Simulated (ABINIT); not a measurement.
# BeSe (F-43m): refractive index against wavelength

The refractive index of BeSe (F-43m) below the direct gap (4.70 eV on the mesh) is read from one computed spectrum, n = √(Re ε).

Symmetry: F-43m, No. 216, cubic system. The conventional cell has a = 5.070 Å, b = 5.070 Å, c = 5.070 Å, α = 90.00°, β = 90.00°, γ = 90.00°. Around Se on site c lie 4 Be at 2.20 Å. Be on site a is surrounded by 4 Se at 2.20 Å.

Method: ABINIT 10.8.3, PBE, independent particles, k-mesh 12×12×12, Lorentzian half width 0.05 eV.

Launch of the response step: `optic optic.abi`. The run took 67 s, its band step included, on 4 threads of Arm Neoverse V1, on a shared host.

```tsv
wavelength (nm)	photon energy E (eV)	n
1064	1.165	2.5705
850	1.459	2.5903
700	1.771	?
633	1.959	2.6368
532	2.331	2.6837
450	2.755	2.7536
405	3.061	2.8180
```

In the single-oscillator model n² − 1 = E₀E_d/(E₀² − E²), so 1/(n² − 1) = E₀/E_d − E²/(E₀E_d) is linear in E².

Working, on the rows shown:

| x = E² (eV²) | y = 1/(n² − 1) |
| --- | --- |
| 1.35784 | 0.178334 |
| 2.12762 | 0.175142 |
| 3.83641 | 0.167991 |
| 5.43137 | 0.161232 |
| 7.59115 | 0.151922 |
| 9.37179 | 0.144069 |

Means: x̄ = 4.9527, ȳ = 0.16311. Σ(x − x̄)(y − ȳ) = -0.2087, Σ(x − x̄)² = 48.87. Slope = -0.2087 / 48.87 = -0.004271; intercept = ȳ − slope · x̄ = 0.18427. Turned back into n, the line misses the rows shown by at most 0.0015.

Problem. What does the fit predict for the withheld row, and how well does it do?

Solution. At x = 3.1372 the line gives y = 0.17087, that is 2.6177. The run gave 2.6173, so the interpolation is off by 0.00041, 0.2 % of the range in the table.

Refitted with all rows, the slope is -0.004273 and the intercept 0.18429. These give E₀ = √(intercept/−slope) = 6.57 eV and E_d = E₀/intercept = 35.6 eV; E₀ is 1.4 times the direct gap. The electronic limit at long wavelengths, without lattice vibrations, is n = √(1 + 1/intercept) = 2.535. The cell comes from an older database entry, whose edges can be off by a per cent or so. Excitons are left out and so are local fields; PBE gaps are as a rule too small. The values come from a sum over the points of one k-mesh and carry its error, which grows as the direct gap shrinks. Spin-orbit coupling is left out.

[Logs are printed without paths, hosts, clocks, repeated set-up lines and the standing remarks that a program may print on its own settings, such as how far it seeks lower states.]
